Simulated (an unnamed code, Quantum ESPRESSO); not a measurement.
**Optical response of a layer of MoSe2 (model structure)**

A sheet has no bulk dielectric constant, so the results for MoSe2 (model structure) are given per area. The structure is a model built here, which may or may not match a known phase. The cell is first relaxed with the unnamed code.

Calculated with Quantum ESPRESSO 7.5; DFT, PBE, plane waves with norm-conserving potentials (PseudoDojo), scalar-relativistic, independent-particle optical response without local fields and without the non-local commutator.

Report form: the programs' logs are mostly left out.

**1. Set-up**

The cell holds 3 atoms: 1 Mo and 2 Se. Cell: a = 3.394 Å, b = 3.394 Å, c = 30.419 Å, α = 90.0°, β = 90.0°, γ = 60.0°. All S replaced by Se in a single layer of MoS2. Vacuum lies along c. The height across the vacuum is the one that the program set for its solve, not the one typed.

**2. Relaxation**

The structure was built or cut out here, so it is relaxed before any spectrum is computed.

This step: DFT, PBE, plane-wave PAW, default files, scalar-relativistic, relaxation (unnamed code).

input.yaml

```yaml
crystal:
  lattice:
    - [3.3943956057, 0.0, 0.0]
    - [1.6971978029, 2.939632825, 0.0]
    - [0.0, 0.0, 19.08115]
  atoms:
    - { symbol: Mo, position: [0.6666666667, 0.6666666667, 0.5001731] }
    - { symbol: Se, position: [0.0, 0.0, 0.41327313] }
    - { symbol: Se, position: [0.0, 0.0, 0.58672687] }
  periodic: [true, true, false]
kpoints:
  mp_grid: { grid: [8, 8, 1] }
scf:
  occupations: { method: fermi_dirac, width: 0.05 }
hamiltonian:
  xc: pbe
output:
  forces: true
  stress: true
relax:
  f_tol: 0.02
  max_steps: 50
  cell: {}
```

Run with:

```console
dft run input.yaml --threads 4 --pin off --max-ram 8192MiB --backend cpu --events-out ev --progress --plain --runs-dir out
```

Run time: 17 s. Hardware: 4 threads of Arm Neoverse N1, shared host; peak memory 0.62 GiB; 65 s of CPU time.

With the open boundary the program solves in a cell lengthened to 30.4 Å along the normal; volumes below are of that cell.

The steps of the relaxation:

| step | energy less that of the first step (eV) | largest force component (eV/Å) | volume (Å³) |
| --- | --- | --- | --- |
| 1 | 0.0000 | 0.2094 | 303.53 |
| 2 | -0.0372 | 0.0901 | 286.55 |
| 3 | -0.0405 | 0.0888 | 290.75 |
| 4 | -0.0409 | 0.0237 | 290.51 |
| 5 | -0.0409 | 0.0003 | 290.36 |
| 6* | -0.0405 | 0.0003 | 290.36 |

Relaxation steps marked * repeat the geometry before them on a plane-wave basis chosen anew for their cell, so energy and pressure can jump there.

Forces are held to the 6 operations that the run works with; a distortion that breaks them can't arise in this run.

| cell as run | before | after | change |
| --- | --- | --- | --- |
| a (Å) | 3.394 | 3.320 | -2.2 % |
| b (Å) | 3.394 | 3.320 | -2.2 % |

The atoms that moved most (Å, along periodic axes as changes of fractional coordinates times the final cell, across vacuum about the mean position):

| atom | dx | dy | dz | length |
| --- | --- | --- | --- | --- |
| Se3 | 0.000 | 0.000 | 0.015 | 0.015 |
| Se2 | 0.000 | 0.000 | -0.013 | 0.013 |

The relaxed structure:

```xyz
3
Lattice="3.3199 0.0000 0.0000 1.6599 2.8751 0.0000 0.0000 0.0000 30.4194" Properties=species:S:1:pos:R:3
Mo    3.3199    1.9167    9.5417
Se    0.0000    0.0000    7.8728
Se    0.0000    0.0000   11.2106
```

The relaxation ends with a largest force component of 3.3e-4 eV/Å.

**3. Ground state**

The self-consistent density comes first; it also tells whether there is a gap, which decides the occupations and the need for a Drude term.

This step: DFT, PBE, plane waves with norm-conserving potentials (PseudoDojo), scalar-relativistic, ground state (Quantum ESPRESSO 7.5).

The cell differs from the one that the last finished run ended in (c 30.419 → 19.081 Å).

scf.in

```
&control
  calculation = 'scf'
  prefix = 'x'
  outdir = './tmp'
  pseudo_dir = './'
  verbosity = 'high'
/
&system
  ibrav = 0
  nat = 3
  ntyp = 2
  ecutwfc = 70
  occupations = 'smearing'
  smearing = 'fd'
  degauss = 0.003675
  nbnd = 27
/
&electrons
  conv_thr = 1e-09
  electron_maxstep = 100
/
ATOMIC_SPECIES
  Mo 1.0 Mo.upf
  Se 1.0 Se.upf
CELL_PARAMETERS angstrom
  3.319895317092 -0.000000000029 0.000000000000
  1.659947658571 2.875113682492 0.000000000000
  0.000000000000 0.000000000000 19.081150000000
ATOMIC_POSITIONS crystal
  Mo 0.666666666667 0.666666666667 0.500000000000
  Se 0.000000000000 0.000000000000 0.412536691400
  Se 0.000000000000 0.000000000000 0.587463308600
K_POINTS automatic
  8 8 1 0 0 0
```

Run with:

```console
mpirun -n 4 pw.x -nk 4 -in scf.in
```

Numbers from this step:

- total energy: -625.6 Ry
- gap on the k-mesh: 1.693 eV
- direct gap on the mesh: 1.693 eV

There is a gap, 1.69 eV on this mesh (points off the mesh can give less), so no carriers' term is needed.

**4. Ground state with the final occupations**

The ground state once more, with the occupations that the first run showed to fit.

Edit scf.in of step 3 so:

```diff
@@ -12,6 +12,3 @@
   ecutwfc = 70
-  occupations = 'smearing'
-  smearing = 'fd'
-  degauss = 0.003675
-  nbnd = 27
+  occupations = 'fixed'
 /
```

Run with:

```console
mpirun -n 4 pw.x -nk 4 -in scf.in
```

**5. Bands on the whole mesh, 20×20×1**

At the fixed density, many empty bands are solved on the mesh of the response, since the spectrum sums over them.

This step: DFT, PBE, plane waves with norm-conserving potentials (PseudoDojo), scalar-relativistic, bands at fixed density (Quantum ESPRESSO 7.5).

nscf.in, as its differences from scf.in of step 4:

```diff
@@ -1,3 +1,3 @@
 &control
-  calculation = 'scf'
+  calculation = 'nscf'
   prefix = 'x'
@@ -5,3 +5,2 @@
   pseudo_dir = './'
-  verbosity = 'high'
 /
@@ -13,2 +12,5 @@
   occupations = 'fixed'
+  nbnd = 53
+  nosym = .true.
+  noinv = .true.
 /
@@ -17,2 +19,3 @@
   electron_maxstep = 100
+  diago_full_acc = .true.
 /
@@ -30,2 +33,2 @@
 K_POINTS automatic
-  8 8 1 0 0 0
+  20 20 1 0 0 0
```

Run with:

```console
mpirun -n 4 pw.x -nk 4 -in nscf.in
```

**6. Dielectric function**

With the density converged, the vertical transitions are summed over the zone.

This step: DFT, PBE, plane waves with norm-conserving potentials (PseudoDojo), scalar-relativistic, independent-particle optical response without local fields and without the non-local commutator (Quantum ESPRESSO 7.5).

epsilon.in

```
&inputpp
  prefix = 'x'
  outdir = './tmp'
  calculation = 'eps'
/
&energy_grid
  smeartype = 'gauss'
  intersmear = 0.4
  wmin = 0.0
  wmax = 15
  nw = 500
/
```

Run with:

```console
mpirun -n 4 epsilon.x -nk 4 -in epsilon.in
```

Read-outs, printed or worked out from the files:

| Property | Result |
| --- | --- |
| static polarisability along x | 8.277 Å |
| strongest absorbance peak | 3.885 eV |
| peak absorbance | 17.16 % |

Values under the direct gap are tails of Lorentzian lines. The absorbance of the free sheet, E ∥ x or y by photon energy; read off at these points:

photon energy (eV), absorbance of the free sheet, E ∥ x or y (%) and a bar:
```
     0.00        0.0 
     0.50        0.1 
     1.00        0.5 #
     1.50        3.0 #####
     2.00        7.4 #############
     2.43       15.3 ###########################
     2.50       15.2 ###########################
     3.00       16.7 #############################
     3.10       17.0 ##############################
     3.50       15.6 ###########################
     3.88       17.2 ##############################
     4.00       16.5 #############################
     4.50       14.9 ##########################
     5.00       13.6 ########################
     5.50       14.1 #########################
     6.00       12.3 #####################
     6.50        8.2 ##############
     7.00        7.7 #############
     7.50        5.7 ##########
     8.00        7.3 #############
     8.50        7.5 #############
     9.00        9.0 ################
     9.50       13.0 #######################
     9.80       14.1 #########################
    10.00       13.4 #######################
    10.50       13.1 #######################
    11.00       12.4 ######################
    11.50       10.7 ###################
    12.00       10.1 ##################
    12.50        9.1 ################
    13.00        8.4 ###############
    13.50        7.8 ##############
    14.00        7.5 #############
    14.50        7.0 ############
    15.00        6.6 ############
```

Values under the direct gap are tails of Lorentzian lines. Im polarisability per area, E ∥ x or y against photon energy; read off at these points:

| photon energy (eV) | Im polarisability per area, E ∥ x or y (Å) |
| --- | --- |
| 0.00 | 0 |
| 0.50 | 0.237 |
| 1.00 | 0.721 |
| 1.50 | 3.21 |
| 2.00 | 6.28 |
| 2.40 | 11.8 |
| 2.50 | 11.3 |
| 3.00 | 10.7 |
| 3.50 | 8.38 |
| 4.00 | 7.82 |
| 4.50 | 6.14 |
| 5.00 | 4.97 |
| 5.50 | 4.72 |
| 6.00 | 3.69 |
| 6.50 | 2.16 |
| 7.00 | 1.87 |
| 7.50 | 1.28 |
| 8.00 | 1.55 |
| 8.50 | 1.50 |
| 9.00 | 1.72 |
| 9.50 | 2.48 |
| 9.77 | 2.65 |
| 10.00 | 2.45 |
| 10.50 | 2.26 |
| 11.00 | 2.03 |
| 11.50 | 1.64 |
| 12.00 | 1.47 |
| 12.50 | 1.26 |
| 13.00 | 1.11 |
| 13.50 | 0.983 |
| 14.00 | 0.917 |
| 14.50 | 0.824 |
| 15.00 | 0.740 |

Table of Re polarisability per area, E ∥ x or y by photon energy:

| photon energy (eV) | Re polarisability per area, E ∥ x or y (Å) |
| --- | --- |
| 0.0 | 8.28 |
| 0.5 | 8.55 |
| 1.0 | 9.55 |
| 1.5 | 11.2 |
| 2.0 | 11.5 |
| 2.5 | 5.82 |
| 3.0 | 3.94 |
| 3.5 | 0.240 |
| 4.0 | -0.813 |
| 4.5 | -1.23 |
| 5.0 | -1.45 |
| 5.5 | -1.46 |
| 6.0 | -2.75 |
| 6.5 | -2.07 |
| 7.0 | -1.50 |
| 7.5 | -0.947 |
| 8.0 | -0.596 |
| 8.5 | -0.166 |
| 9.0 | 0.155 |
| 9.5 | -0.0471 |
| 10.0 | -0.740 |
| 10.5 | -0.840 |
| 11.0 | -1.10 |
| 11.5 | -1.50 |
| 12.0 | -1.23 |
| 12.5 | -1.17 |
| 13.0 | -1.28 |
| 13.5 | -1.13 |
| 14.0 | -1.13 |
| 14.5 | -1.07 |
| 15.0 | -1.13 |

**7. Results**

```
static polarisability along x : 8.28 Å
strongest absorbance peak     : 3.89 eV
peak absorbance               : 17.2 %
```

In words: At this level (PBE, independent particles) the MoSe2 sheet has a static in-plane polarisability of 8.28 Å and absorbs 12.5 % of green light at normal incidence. In the base run the highest peak of the absorbance is 17.2 % of normally incident light, at 3.89 eV (E ∥ x, up to 15 eV). Excitons and phonon-assisted transitions are missing, and so are local fields; PBE gaps are as a rule too small, which pulls the onset down and the polarisability up. epsilon.x leaves out the commutator of the non-local potential, so its intensities are off, as a rule too high. The sum runs over mesh points, so small or evenly spaced maxima can still be ripples of the mesh. In the base run the cell is 19.1 Å high, and the in-plane polarisability is (ε − 1) times that height over 4π; a run in another cell uses its own height. The mesh misses the corner K of the hexagonal zone, so gaps read from it can be too wide where band edges lie there.

[Machine, clock, banner and «Message from routine» lines are left out of the logs.]

[Logs are printed without paths, hosts, clocks, repeated set-up lines and the standing remarks that a program may print on its own settings, such as how far it seeks lower states.]

[Hosts, paths, dates, database ids (printed as entryN), source tags and the programs' standing remarks are cut or masked in the printed files.]
